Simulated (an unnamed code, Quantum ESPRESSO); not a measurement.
## AlP (F-43m): third-order response

Aim: Raman and infrared lines of AlP (F-43m).

Program: Quantum ESPRESSO 8.0 development, patched. Level of theory: DFT LDA, scalar-relativistic, plane waves, PseudoDojo norm-conserving pseudopotentials. Results are calculated unless marked as measured.

The database entry behind the starting cell differs from later determinations by our own check (0.1 to 0.3 % short, probably kX units), so it need not match the best structure at ambient conditions.

### 1. Starting point

It takes space group F-43m (No. 216, cubic). The conventional cell has a = 5.451 Å, b = 5.451 Å, c = 5.451 Å, α = 90.00°, β = 90.00°, γ = 90.00°. Al has 4 P at 2.36 Å nearest. Nearest to P lie 4 Al at 2.36 Å. Farther neighbours are not listed.

### 2. A probe with smearing

A cheap run with smearing and empty bands tells whether the crystal has a gap, which decides between fixed occupations and smearing later on.

Contents of probe.in:

```
 &control
    calculation='scf',
    prefix='x',
    outdir='./tmp',
    pseudo_dir='./pseudo',
    tprnfor=.true.,
    tstress=.true.,
    verbosity='high',
 /
 &system
    ibrav=0,
    nat=2,
    ntyp=2,
    ecutwfc=48.0,
    occupations='smearing',
    smearing='gaussian',
    degauss=0.01,
 /
 &electrons
    conv_thr=1.0d-07,
    mixing_beta=0.7,
    electron_maxstep=100,
 /
ATOMIC_SPECIES
 Al     26.9815  Al.upf
 P      30.9738  P.upf
CELL_PARAMETERS angstrom
    -2.725500000    0.000000000    2.725500000
     0.000000000    2.725500000    2.725500000
    -2.725500000    2.725500000    0.000000000
ATOMIC_POSITIONS crystal
 Al     0.000000000   0.000000000   0.000000000
 P      0.250000000   0.250000000   0.250000000
K_POINTS automatic
 6 6 6 0 0 0
```

The run is started by

```sh
> OMP_NUM_THREADS=1 mpirun -n 2 pw.x -nk 2 -in probe.in > probe.out
```

The program printed:

```text
[banners, grids, parts of the stress and lines that vanish by symmetry left out]
Program PWSCF v.8.0dev
     Message from routine setup:
     using ibrav=0 with symmetry is DISCOURAGED, use correct ibrav instead
[...]
kinetic-energy cutoff     =      48.0000  Ry
     charge density cutoff     =     192.0000  Ry
     scf convergence threshold =      1.0E-07
[...]
Exchange-correlation= SLA-PW-NOGX-NOGC
                           (   1   4   0   0   0   0   0)
[...]
24 Sym. Ops. (no inversion) found
[...]
(     0          1          0      )
                  (     0          0          1      )
[...]
(  0.0000000  1.0000000  0.0000000 )
                  (  0.0000000  0.0000000  1.0000000 )
[...]
(     1          0         -1      )
                  (     0          0         -1      )
[...]
(  0.0000000  1.0000000  0.0000000 )
[...]
(    -1          0          1      )
                  (    -1          0          0      )
[...]
(  0.0000000  0.0000000  1.0000000 )
                  (  0.0000000 -1.0000000  0.0000000 )
[...]
number of k points=    16  Gaussian smearing, width (Ry)=  0.0100
[...]
End of self-consistent calculation
[...]
the Fermi energy is     5.7585 ev
!    total energy              =     -18.72366792 Ry
[...]
convergence has been achieved in   6 iterations
[...]
atom    1 type  1   force =     0.00000000   -0.00000000    0.00000000
     atom    2 type  2   force =    -0.00000000   -0.00000000   -0.00000000
[...]
Total force =     0.000000     Total SCF correction =     0.000000
[...]
total   stress  (Ry/bohr**3)                   (kbar)     P=      -11.40
[...]
XML data file, charge density, pseudopotentials, collected wavefunctions

   JOB DONE.
```

It took 4.2 s on 2 MPI ranks of Intel Xeon Platinum 8488C (Sapphire Rapids), shared host.

Numbers from this step:

* volume per atom: 20.25 Å³
* pressure: -1.140 GPa
* gap on the k-mesh: 1.441 eV

A gap of 1.4 eV opens on this mesh, so the crystal is taken as an insulator; the start stands at -1.1 GPa.

### 3. Relaxing the cell and atoms

The relaxation runs at a cutoff a fifth above that of the response, since stress converges more slowly with the basis than frequencies do. Forces and stress are brought to rest with tight thresholds.

Contents of relax.in:

```
 &control
    calculation='vc-relax',
    prefix='x',
    outdir='./tmp',
    pseudo_dir='./pseudo',
    tprnfor=.true.,
    tstress=.true.,
    forc_conv_thr=2.0d-05,
    etot_conv_thr=1.0d-07,
    nstep=40,
 /
 &system
    ibrav=0,
    nat=2,
    ntyp=2,
    ecutwfc=58,
    occupations='fixed',
    nbnd=6,
 /
 &electrons
    conv_thr=1.0d-11,
    mixing_beta=0.7,
    electron_maxstep=100,
 /
 &ions
 /
 &cell
    press_conv_thr=0.2,
 /
ATOMIC_SPECIES
 Al     26.9815  Al.upf
 P      30.9738  P.upf
CELL_PARAMETERS angstrom
    -2.725500000    0.000000000    2.725500000
     0.000000000    2.725500000    2.725500000
    -2.725500000    2.725500000    0.000000000
ATOMIC_POSITIONS crystal
 Al     0.000000000   0.000000000   0.000000000
 P      0.250000000   0.250000000   0.250000000
K_POINTS automatic
 8 8 8 0 0 0
```

The run is started by

```sh
> OMP_NUM_THREADS=1 mpirun -n 2 pw.x -nk 2 -in relax.in > relax.out
```

The program printed:

```text
[banners, grids, parts of the stress and lines that vanish by symmetry left out]
[banner, memory and clock lines left out]
Program PWSCF v.8.0dev

[...]
kinetic-energy cutoff     =      58.0000  Ry
     charge density cutoff     =     232.0000  Ry
     scf convergence threshold =      1.0E-11
[...]
energy convergence thresh.=      1.0E-07
     force convergence thresh. =      2.0E-05
     press convergence thresh. =      2.0E-01
     Exchange-correlation= SLA-PW-NOGX-NOGC
                           (   1   4   0   0   0   0   0)
[...]
24 Sym. Ops. (no inversion) found
[...]
number of k points=    29
[...]
End of self-consistent calculation
[...]
highest occupied, lowest unoccupied level (ev):     4.8851    6.3301
!    total energy              =     -18.72431541 Ry
[...]
convergence has been achieved in  11 iterations
[...]
atom    1 type  1   force =     0.00000000    0.00000000   -0.00000000
     atom    2 type  2   force =    -0.00000000   -0.00000000    0.00000000
     Total force =     0.000000     Total SCF correction =     0.000000
[...]
total   stress  (Ry/bohr**3)                   (kbar)     P=      -11.75
[...]
number of bfgs steps    =   0
[...]
CELL_PARAMETERS (angstrom)
[...]
ATOMIC_POSITIONS (crystal)
Al              -0.0000000000        0.0000000000        0.0000000000
P                0.2500000000        0.2500000000        0.2500000000
[...]
New effective cutoffs (rho, wfc):  231.60   58.23
[...]
End of self-consistent calculation
[...]
highest occupied, lowest unoccupied level (ev):     4.9425    6.3763
!    total energy              =     -18.72441743 Ry
[...]
convergence has been achieved in   5 iterations
[...]
atom    1 type  1   force =     0.00000000    0.00000000    0.00000000
     atom    2 type  2   force =     0.00000000    0.00000000    0.00000000
     Total force =     0.000000     Total SCF correction =     0.000000
[...]
total   stress  (Ry/bohr**3)                   (kbar)     P=       -6.60
[...]
number of bfgs steps    =   1
[...]
CELL_PARAMETERS (angstrom)
[...]
ATOMIC_POSITIONS (crystal)
Al              -0.0000000000        0.0000000000        0.0000000000
P                0.2500000000        0.2500000000        0.2500000000
[...]
New effective cutoffs (rho, wfc):  232.78   58.52
[...]
End of self-consistent calculation
[...]
highest occupied, lowest unoccupied level (ev):     5.0162    6.4355
!    total energy              =     -18.72446320 Ry
[...]
convergence has been achieved in   6 iterations
[...]
atom    1 type  1   force =     0.00000000    0.00000000    0.00000000
     atom    2 type  2   force =     0.00000000    0.00000000    0.00000000
     Total force =     0.000000     Total SCF correction =     0.000000
[...]
total   stress  (Ry/bohr**3)                   (kbar)     P=        0.14
[...]
number of bfgs steps    =   2
[...]
CELL_PARAMETERS (angstrom)
[...]
ATOMIC_POSITIONS (crystal)
Al              -0.0000000000        0.0000000000        0.0000000000
P                0.2500000000        0.2500000000        0.2500000000
[...]
New effective cutoffs (rho, wfc):  232.76   58.52
[...]
End of self-consistent calculation
[...]
highest occupied, lowest unoccupied level (ev):     5.0147    6.4343
!    total energy              =     -18.72446322 Ry
[...]
convergence has been achieved in   5 iterations
[...]
atom    1 type  1   force =     0.00000000    0.00000000    0.00000000
     atom    2 type  2   force =     0.00000000   -0.00000000    0.00000000
     Total force =     0.000000     Total SCF correction =     0.000000
[...]
total   stress  (Ry/bohr**3)                   (kbar)     P=       -0.00
[...]
bfgs converged in   4 scf cycles and   3 bfgs steps
[...]
End of BFGS Geometry Optimization
     Final enthalpy           =     -18.7244632225 Ry
     File ./tmp/x.bfgs deleted, as requested
[...]
CELL_PARAMETERS (angstrom)
[...]
ATOMIC_POSITIONS (crystal)
Al              -0.0000000000        0.0000000000        0.0000000000
P                0.2500000000        0.2500000000        0.2500000000
[...]
Final scf calculation at the relaxed structure.
[...]
kinetic-energy cutoff     =      58.0000  Ry
     charge density cutoff     =     232.0000  Ry
     scf convergence threshold =      1.0E-13
[...]
press convergence thresh. =      2.0E-01
     Exchange-correlation= SLA-PW-NOGX-NOGC
                           (   1   4   0   0   0   0   0)
[...]
24 Sym. Ops. (no inversion) found
[...]
number of k points=    29
[...]
End of self-consistent calculation
[...]
highest occupied, lowest unoccupied level (ev):     5.0147    6.4343
!    total energy              =     -18.72446274 Ry
[...]
convergence has been achieved in  12 iterations
[...]
atom    1 type  1   force =    -0.00000000   -0.00000000   -0.00000000
     atom    2 type  2   force =     0.00000000    0.00000000    0.00000000
     Total force =     0.000000     Total SCF correction =     0.000000
[...]
total   stress  (Ry/bohr**3)                   (kbar)     P=       -0.00
[...]
XML data file, charge density, pseudopotentials, collected wavefunctions
```

Elapsed: 22 s, on 2 MPI ranks.

Relaxation path:

| step | energy less that of the first step (eV) | largest force (eV/Å) | pressure (GPa) | volume (Å³) |
| --- | --- | --- | --- | --- |
| 1 | 0.0000 | 0.0000 | -1.18 | 40.49 |
| 2 | -0.0014 | 0.0000 | -0.66 | 40.25 |
| 3 | -0.0020 | 0.0000 | 0.01 | 39.94 |
| 4 | -0.0020 | 0.0000 | 0.00 | 39.95 |
| 5 | -0.0020 | 0.0000 | 0.00 | 39.95 |

| conventional cell, symmetrised | before | after | change |
| --- | --- | --- | --- |
| a (Å) | 5.451 | 5.427 | -0.4 % |
| b (Å) | 5.451 | 5.427 | -0.4 % |
| c (Å) | 5.451 | 5.427 | -0.4 % |
| volume (Å³/atom) | 20.25 | 19.97 | -1.3 % |

Final coordinates:

```cif
data_structure
_symmetry_space_group_name_H-M 'P 1'
_symmetry_Int_Tables_number 1
_cell_length_a 3.8372
_cell_length_b 3.8372
_cell_length_c 3.8372
_cell_angle_alpha 60.000
_cell_angle_beta 60.000
_cell_angle_gamma 60.000
_cell_volume 39.95
loop_
_atom_site_label
_atom_site_type_symbol
_atom_site_fract_x
_atom_site_fract_y
_atom_site_fract_z
_atom_site_occupancy
Al1 Al 0.00000 0.00000 0.00000 1
P2 P 0.25000 0.25000 0.25000 1
```

The last row of the table of steps is pw.x's closing run on a basis chosen anew for the final cell, so its energy can jump.

Numbers from this step:

```yaml
volume_per_atom: 19.97 Å³
pressure: 0 GPa
gap_on_the_k_mesh: 1.420 eV
```

The volume changes by -1.3 % from the cell with which this run began.

### 4. Self-consistent run for the response

Perturbation theory inherits every error of the wavefunctions, so the threshold is set near the limit of the arithmetic. With a gap, occupations are fixed, which also allows the response to an electric field.

Contents of scf.in:

```
 &control
    calculation='scf',
    prefix='x',
    outdir='./tmp',
    pseudo_dir='./pseudo',
    tprnfor=.true.,
    tstress=.true.,
 /
 &system
    ibrav=0,
    nat=2,
    ntyp=2,
    ecutwfc=48.0,
    occupations='fixed',
    nbnd=6,
 /
 &electrons
    conv_thr=1.0d-12,
    mixing_beta=0.7,
    electron_maxstep=100,
 /
ATOMIC_SPECIES
 Al     26.9815  Al.upf
 P      30.9738  P.upf
CELL_PARAMETERS angstrom
    -2.713277509    0.000000000    2.713277509
     0.000000000    2.713277509    2.713277509
    -2.713277509    2.713277509    0.000000000
ATOMIC_POSITIONS crystal
 Al     0.000000000   0.000000000   0.000000000
 P      0.250000000   0.250000000   0.250000000
K_POINTS automatic
 8 8 8 0 0 0
```

The run is started by

```sh
> OMP_NUM_THREADS=1 mpirun -n 2 pw.x -nk 2 -in scf.in > scf.out
```

The program printed:

```text
[banners, grids, parts of the stress and lines that vanish by symmetry left out]
[banner, memory and clock lines left out]
Program PWSCF v.8.0dev

[...]
kinetic-energy cutoff     =      48.0000  Ry
     charge density cutoff     =     192.0000  Ry
     scf convergence threshold =      1.0E-12
[...]
Exchange-correlation= SLA-PW-NOGX-NOGC
                           (   1   4   0   0   0   0   0)
[...]
24 Sym. Ops. (no inversion) found
[...]
number of k points=    29
[...]
c_bands:  1 eigenvalues not converged
[...]
End of self-consistent calculation
[...]
highest occupied, lowest unoccupied level (ev):     5.0148    6.4344
!    total energy              =     -18.72444046 Ry
[...]
convergence has been achieved in  12 iterations
[...]
atom    1 type  1   force =    -0.00000000    0.00000000   -0.00000000
     atom    2 type  2   force =     0.00000000   -0.00000000    0.00000000
     Total force =     0.000000     Total SCF correction =     0.000000
[...]
total   stress  (Ry/bohr**3)                   (kbar)     P=       -0.02
[...]
XML data file, charge density, pseudopotentials, collected wavefunctions
```

Wall time 3.9 s (2 MPI ranks); 7.2 s of CPU time.

Read from the output:

- pressure: -0.002 GPa

The cell stands at -0.002 GPa, close enough for phonons.

[end of part 1 of 3]

[Host names and launcher messages were left out of these logs when they were recorded.]

[Logs are printed without paths, hosts, clocks, repeated set-up lines and the standing remarks that a program may print on its own settings, such as how far it seeks lower states.]

[Hosts, paths, dates, database ids (printed as entryN), source tags and the programs' standing remarks are cut or masked in the printed files.]
